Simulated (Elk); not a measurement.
## Magnetic state of MnSe from several starts

Wanted: the moments of MnSe and the energy of each order that was tried.

Calculated with Elk 11.2.3 (patched build); PBE; all-electron APW+lo, Dirac cores, scalar-relativistic bands.

The database entry behind the starting cell is an old determination (1938), so it need not match the best structure at ambient conditions.

## (1) Starting point

It takes space group F-43m (No. 216, cubic). Conventional cell: a = 5.820 Å, b = 5.820 Å, c = 5.820 Å, α = 90.00°, β = 90.00°, γ = 90.00°. Nearest to Mn lie 4 Se at 2.52 Å. Nearest to Se lie 4 Mn at 2.52 Å. Farther neighbours and most contacts between anions are not listed.

## (2) Start 1: ferro +

The parallel start comes first: it fits the smallest cell, keeps the most symmetry and shows whether parallel moments form.

The last three numbers of an atom's line are a seed field in its sphere. It points against the wanted moment and shrinks by the factor reducebf each loop.

Contents of elk.in:

```
tasks
  0
  33
  73

xctype
  20

rgkmax
  7.0

nempty
  12

swidth
  0.005

reducebf
  0.6

epsengy
  1e-05

maxscl
  100

lmaxi
  2

spinpol
  .true.

sppath
  './'

avec
  0.00000000000 5.49910302266 5.49910302266
  5.49910302266 0.00000000000 5.49910302266
  5.49910302266 5.49910302266 0.00000000000

atoms
  2
  'Mn.in'
  1
  0.0000000000 0.0000000000 0.0000000000   0.000000 0.000000 -0.337500
  'Se.in'
  1
  0.2500000000 0.2500000000 0.2500000000   0.000000 0.000000 0.000000

ngridk
  6 6 6

plot3d
  0 0 0
  1 0 0
  0 1 0
  0 0 1
  21 21 21
```

Run with:

```
> OMP_NUM_THREADS=2 elk
```

Numbers of over 12 decimals in the logs are rounded to 6 here.

Output:

```text
┌─────────────────────────┐
│ Elk code version 11.2.3 │
└─────────────────────────┘

All units are atomic (Hartree, Bohr, etc.)

┌─────────────────────────────────────────────────┐
│ Ground-state run starting from atomic densities │
└─────────────────────────────────────────────────┘

Lattice vectors :
   0.000000000       5.499103023       5.499103023
   5.499103023       0.000000000       5.499103023
   5.499103023       5.499103023       0.000000000

Reciprocal lattice vectors :
 -0.5712918344      0.5712918344      0.5712918344
  0.5712918344     -0.5712918344      0.5712918344
  0.5712918344      0.5712918344     -0.5712918344

Unit cell volume      :    332.5872252
Brillouin zone volume :   0.7458200276

Muffin-tin inner radius fraction :   0.1000000000E-01

Nuclei treated as point charges

Species : 1 (Mn)
 parameters loaded from : Mn.in
 name : manganese
 nuclear charge    :   -25.00000000
 electronic charge :    25.00000000
 atomic mass :    100145.9370
 muffin-tin radius :    2.356181458
 number of radial points in muffin-tin :    993
 inner part over the whole radius :   0.9852001412E-02
 number on inner part of muffin-tin    :    699
 approximate nuclear radius :   0.7074591925E-04
 number of mesh points to nuclear radius :    330
 atomic positions (lattice), magnetic fields (Cartesian) :
  1 :   0.00000000  0.00000000  0.00000000    0.00000000  0.00000000 -0.33750000

Species : 2 (Se)
 parameters loaded from : Se.in
 name : selenium
 nuclear charge    :   -34.00000000
 electronic charge :    34.00000000
 atomic mass :    143935.2749
 muffin-tin radius :    2.356181458
 number of radial points in muffin-tin :    993
 inner part over the whole radius :   0.9872156655E-02
 number on inner part of muffin-tin    :    702
 approximate nuclear radius :   0.7785908700E-04
 number of mesh points to nuclear radius :    343
 atomic positions (lattice), magnetic fields (Cartesian) :
  1 :   0.25000000  0.25000000  0.25000000    0.00000000  0.00000000  0.00000000

Total number of atoms per unit cell :    2
Total muffin-tin volume :    109.5834090
 ratio of muffin-tin to unit cell volume :   0.3294877276

Spin treatment :
 spin-polarised
 global magnetic field (Cartesian) :    0.000000000       0.000000000       0.000000000
 collinear magnetisation in z-direction

Number of Bravais lattice symmetries :   48
Number of crystal symmetries         :   24
Crystal has no inversion symmetry
Complex Hermitian eigensolver will be used

k-point grid :      6     6     6
k-point offset :    0.000000000       0.000000000       0.000000000
k-point set is reduced with full crystal symmetry group
Total number of k-points :       22

Muffin-tin radius times maximum |G+k| :    7.000000000
 using average radius
Maximum |G+k| for APW functions       :    2.970908703
Maximum (1/2)|G+k|²                   :    4.413149262
Maximum |G| for potential and density :    12.00000000
Constant for pseudocharge density :    7
 order of it for each species :   14  14
 order of it for pair densities of each species (exact exchange by exxq0 0: 14) :   10  10
Radial integration step length :    1

G-vector grid sizes :     30    30    30
Number of G-vectors :     9721

Maximum angular momentum used for
 APW functions            :    8
 outer part of muffin-tin :    6
 inner part of muffin-tin :    2

Total nuclear charge    :   -59.00000000
Total core charge       :    28.00000000
Total valence charge    :    31.00000000
Total excess charge     :    0.000000000
Total electronic charge :    59.00000000

Effective Wigner radius, rₛ :    1.104048912

Number of empty states         :     24
Total number of valence states :     80
Total number of core states    :     28

Third-order local-orbitals added for an l without core states : T
Total number of local-orbitals :     43

Exchange-correlation functional :     20     0     0
 Perdew-Burke-Ernzerhof, Phys. Rev. Lett. 77, 3865 (1996)
 gradient requirement :    1
 generalised gradient approximation (GGA)

Smearing type :    3
 Fermi-Dirac
Smearing width :   0.5000000000E-02
Effective electronic temperature (K) :    1578.875124

Mixing type :    3
 Broyden mixing, J. Phys. A: Math. Gen. 17, L317 (1984)

Kohn-Sham potential initialised from atomic data

┌──────────────────────────────┐
│ Self-consistent loop started │
└──────────────────────────────┘

┌─────────────────┐
│ Loop number : 1 │
└─────────────────┘

Energies :
 Fermi                       :     0.27538630662241E-01
 sum of occupied eigenvalues :     -2092.1333720641
 electron kinetic            :      3662.8402132428
 core electron kinetic       :      3334.2678553149
 Coulomb                     :     -7111.5080304936
 Coulomb potential           :     -5563.2423331043
 nuclear-nuclear             :     -433.20385458381
 electron-nuclear            :     -7802.8281206617
 Hartree                     :      1124.5239447520
 Madelung                    :     -4329.8868639414
 xc potential                :     -191.57019207491
 xc effective B-field        :    -0.214243
 external B-field            :      0.000000
 exchange                    :     -137.76933925868
 correlation                 :     -2.779888
 electron entropic           :    -0.79729104352511E-02
 total energy                :     -3589.2250173707
 (external B-field energy excluded from total)

Density of states at Fermi energy :    100.3128499
 (states/Hartree/unit cell)

Estimated indirect band gap :   0.2364735499E-03
 from k-point 20 to k-point 19
Estimated direct band gap   :   0.7357723673E-02
 at k-point 11

Charges :
 core                        :    28.00000000
 valence                     :    31.00000000
 interstitial                :    2.922668113
 muffin-tins (core leakage)
  species : 1 (Mn)
   atom 1                    :    23.79165099     ( -0.2236152081E-06)
  species : 2 (Se)
   atom 1                    :    32.28568089     (  0.7830084757E-04)
 total in muffin-tins        :    56.07733189
 total calculated charge     :    59.00009387
 total charge                :    59.00000000
 error                       :   0.9387229627E-04

Moments :
 interstitial                :   0.2613821249
 muffin-tins
  species : 1 (Mn)
   atom 1                    :    3.382754009
  species : 2 (Se)
   atom 1                    :   0.3608420617E-01
 total in muffin-tins        :    3.418838215
 total moment                :    3.680220340

┌─────────────────┐
│ Loop number : 2 │
└─────────────────┘

Energies :
 Fermi                       :     0.29477721690102E-01
 sum of occupied eigenvalues :     -2092.0509881277
 electron kinetic            :      3662.3736656575
 core electron kinetic       :      3334.0711918856
 Coulomb                     :     -7111.4183055625
 Coulomb potential           :     -5563.3205269948
 nuclear-nuclear             :     -433.20385458381
 electron-nuclear            :     -7802.5680792974
 Hartree                     :      1124.3536283187
 Madelung                    :     -4329.7580420651
 xc potential                :     -190.92895009550
 xc effective B-field        :    -0.217001
 external B-field            :      0.000000
 exchange                    :     -137.75895880402
 correlation                 :     -2.779558
 electron entropic           :    -0.78717836725272E-02
 total energy                :     -3589.5910288925
 (external B-field energy excluded from total)

Density of states at Fermi energy :    98.84245053
 (states/Hartree/unit cell)

Estimated indirect band gap :   0.2858500134E-03
 from k-point 20 to k-point 19
Estimated direct band gap   :   0.8084535099E-02
 at k-point 11

Charges :
 core                        :    28.00000000
 valence                     :    31.00000000
 interstitial                :    2.928638528
 muffin-tins (core leakage)
  species : 1 (Mn)
   atom 1                    :    23.77426414     ( -0.2236152028E-06)
  species : 2 (Se)
   atom 1                    :    32.29709733     (  0.7827445584E-04)
 total in muffin-tins        :    56.07136147
 total calculated charge     :    59.00009560
 total charge                :    59.00000000
 error                       :   0.9559740442E-04

Moments :
 interstitial                :   0.2660858282
 muffin-tins
  species : 1 (Mn)
   atom 1                    :    3.403681142
  species : 2 (Se)
   atom 1                    :   0.3865026519E-01
 total in muffin-tins        :    3.442331407
 total moment                :    3.708417235

RMS change in Kohn-Sham potential (target) :    4.035763617     (  0.1000000000E-05)
Absolute change in total energy (target)   :   0.3660115217     (  0.1000000000E-04)

[... loops 3 to 18 left out ...]

┌──────────────────┐
│ Loop number : 19 │
└──────────────────┘

Energies :
 Fermi                       :     0.155017
 sum of occupied eigenvalues :     -2085.3238187397
 electron kinetic            :      3661.4965027184
 core electron kinetic       :      3334.0661576150
 Coulomb                     :     -7109.9770347181
 Coulomb potential           :     -5564.2661083451
 nuclear-nuclear             :     -433.20385458381
 electron-nuclear            :     -7798.6569266724
 Hartree                     :      1121.8837465381
 Madelung                    :     -4327.8439805455
 xc potential                :     -182.20988142313
 xc effective B-field        :    -0.344331
 external B-field            :      0.000000
 exchange                    :     -137.65798007479
 correlation                 :     -2.768994
 electron entropic           :    -0.20515465597969E-02
 total energy                :     -3588.9095576329
 (external B-field energy excluded from total)

Density of states at Fermi energy :    23.92845143
 (states/Hartree/unit cell)

Estimated indirect band gap :   0.2630245457E-02
 from k-point 11 to k-point 16
Estimated direct band gap   :   0.2438749354E-01
 at k-point 11

Charges :
 core                        :    28.00000000
 valence                     :    31.00000000
 interstitial                :    3.028379316
 muffin-tins (core leakage)
  species : 1 (Mn)
   atom 1                    :    23.48987385     ( -0.2236153325E-06)
  species : 2 (Se)
   atom 1                    :    32.48174684     (  0.7814035124E-04)
 total in muffin-tins        :    55.97162068
 total calculated charge     :    59.00012270
 total charge                :    59.00000000
 error                       :   0.1227049895E-03

Moments :
 interstitial                :   0.4492265928
 muffin-tins
  species : 1 (Mn)
   atom 1                    :    4.262364537
  species : 2 (Se)
   atom 1                    :   0.8081092565E-01
 total in muffin-tins        :    4.343175462
 total moment                :    4.792402055

RMS change in Kohn-Sham potential (target) :   0.6321827518E-07 (  0.1000000000E-05)
Absolute change in total energy (target)   :   0.4264786185E-05 (  0.1000000000E-04)

Convergence targets achieved

┌──────────────────┐
│ Loop number : 20 │
└──────────────────┘

Energies :
 Fermi                       :     0.155017
 sum of occupied eigenvalues :     -2085.3238201844
 electron kinetic            :      3661.4965011129
 core electron kinetic       :      3334.0661569156
 Coulomb                     :     -7109.9770341324
 Coulomb potential           :     -5564.2661090909
 nuclear-nuclear             :     -433.20385458381
 electron-nuclear            :     -7798.6569248088
 Hartree                     :      1121.8837452602
 Madelung                    :     -4327.8439795870
 xc potential                :     -182.20988114709
 xc effective B-field        :    -0.344331
 external B-field            :      0.000000
 exchange                    :     -137.65797981816
 correlation                 :     -2.768994
 electron entropic           :    -0.20515591641782E-02
 total energy                :     -3588.9095584306
 (external B-field energy excluded from total)

Density of states at Fermi energy :    23.92860438
 (states/Hartree/unit cell)

Estimated indirect band gap :   0.2630054166E-02
 from k-point 11 to k-point 16
Estimated direct band gap   :   0.2438730580E-01
 at k-point 11

Charges :
 core                        :    28.00000000
 valence                     :    31.00000000
 interstitial                :    3.028379342
 muffin-tins (core leakage)
  species : 1 (Mn)
   atom 1                    :    23.48987405     ( -0.2236152419E-06)
  species : 2 (Se)
   atom 1                    :    32.48174661     (  0.7814034942E-04)
 total in muffin-tins        :    55.97162066
 total calculated charge     :    59.00012270
 total charge                :    59.00000000
 error                       :   0.1227048387E-03

Moments :
 interstitial                :   0.4492266623
 muffin-tins
  species : 1 (Mn)
   atom 1                    :    4.262362353
  species : 2 (Se)
   atom 1                    :   0.8081082409E-01
 total in muffin-tins        :    4.343173177
 total moment                :    4.792399839

┌──────────────────────────────┐
│ Self-consistent loop stopped │
└──────────────────────────────┘

Wrote STATE.OUT
```

Wall time 30 s (2 threads of Intel Xeon Gold 6455B (Sapphire Rapids), shared host); peak memory 0.15 GiB.

This step gave:

| Property | Result |
| --- | --- |
| density of states at the Fermi level | 0.8794 states/eV/cell |
| moment between the spheres | 0.4492 μB |
| magnetization | 4.792 μB |
| final state | ferromagnetic |
| largest moment | 4.262 μB |

After 20 cycles the largest moment stands at 4.26 μB.

(Continued in part 2 of 3.)

[Logs and program files are shortened in this print: banners, set-up blocks, solver, clock and traceback lines can be left out without a mark of their own.]

[Logs are printed without paths, hosts, clocks, repeated set-up lines and the standing remarks that a program may print on its own settings, such as how far it seeks lower states.]

[Hosts, paths, dates, database ids (printed as entryN), source tags and the programs' standing remarks are cut or masked in the printed files.]

[Where a cell is said to come from a database of computed structures, the database is the Materials Project.]
